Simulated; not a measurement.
## SiC (P6_3mc): mode 13 E1 against volume, fitted and tested on a withheld row

System: SiC (P6_3mc), 4 C and 4 Si in the cell. From the study “Phonons of SiC (P6_3mc) against volume”.

Method: DFT PBE, scalar-relativistic, plane waves, PAW; PAW set soft_1. Settings shared by all rows: cutoff 420 eV, 9×9×4 k-mesh. These are harmonic frequencies at zero temperature: anharmonic shifts, linewidths and thermal expansion are left out. Only the zone centre was solved, so an instability at another wavevector cannot show here.

Without the LO-TO term; each mode is tracked from rest by its pattern, and modes that stay within 0.3 cm⁻¹ of each other stand once; the 10 lowest of 14 levels; shape and atoms are relaxed in each cell where symmetry leaves them free.

Results; the value marked ? is withheld:

| volume (Å³/atom) | mode 13 E1 (cm⁻¹) |
| --- | --- |
| 9.4478 | 857.3 |
| 9.6578 | 833.6 |
| 9.8677 | 810.8 |
| 10.078 | 788.9 |
| 10.288 | ? |
| 10.393 | 757.7 |
| 10.498 | 747.7 |
| 10.708 | 728.2 |
| 10.917 | 709.5 |
| 11.127 | 691.5 |

**Question.** Choose a law, fit it, and give the withheld mode 13 E1 (volume = 10.288 Å³/atom).

**Law.** A mode obeys ln ω = const − γ ln V where its Grüneisen parameter γ is constant; over this range γ drifts, so a cubic in u = ln(V/10.393) is fitted. In symbols, ln ω = c0 + c1 u + c2 u² + c3 u³, with mode 13 E1 in cm⁻¹.

**Fit.** Least squares on 9 rows gives c0 = 6.63026, c1 = -1.3203, c2 = -0.26819 and c3 = -0.1171.

| volume (Å³/atom) | ln ω | computed | fit | computed − fit |
| --- | --- | --- | --- | --- |
| 9.4478 | 6.7538 | 857.3 | 857.32 | -0.02 |
| 9.6578 | 6.7258 | 833.6 | 833.58 | 0.02 |
| 9.8677 | 6.6980 | 810.8 | 810.81 | -0.01 |
| 10.078 | 6.6706 | 788.9 | 788.90 | 0.00 |
| 10.393 | 6.6303 | 757.7 | 757.68 | 0.02 |
| 10.498 | 6.6170 | 747.7 | 747.67 | 0.03 |
| 10.708 | 6.5906 | 728.2 | 728.21 | -0.01 |
| 10.917 | 6.5646 | 709.5 | 709.57 | -0.07 |
| 11.127 | 6.5389 | 691.5 | 691.51 | -0.01 |

At u = 0 the slope gives γ = −c1 = 1.32, and γ changes by −2 c2 = 0.536 per unit of ln V.

**Prediction.** At volume = 10.288 Å³/atom, the fit gives ln ω = 6.6436, so the law predicts 767.88 cm⁻¹. The computed value is 767.9 cm⁻¹, within one unit of its last digit of the prediction. The row lies between fitted rows, so this is an interpolation.

Measured cost of this study's runs, whether or not they are used above (PBE, SiC, 8 atoms, k-mesh 9×9×4, cutoff 420 eV), all on 8 threads of AMD EPYC 9B45 (Zen 5), shared host:

| run | runs | wall time |
| --- | --- | --- |
| cell relaxation | 11 | 1.4 to 2.2 s each |
| DFPT phonons | 10 | 13 to 15 s each |

[Hosts, paths, dates, database ids (printed as entryN), source tags and the programs' standing remarks are cut or masked in the printed files.]
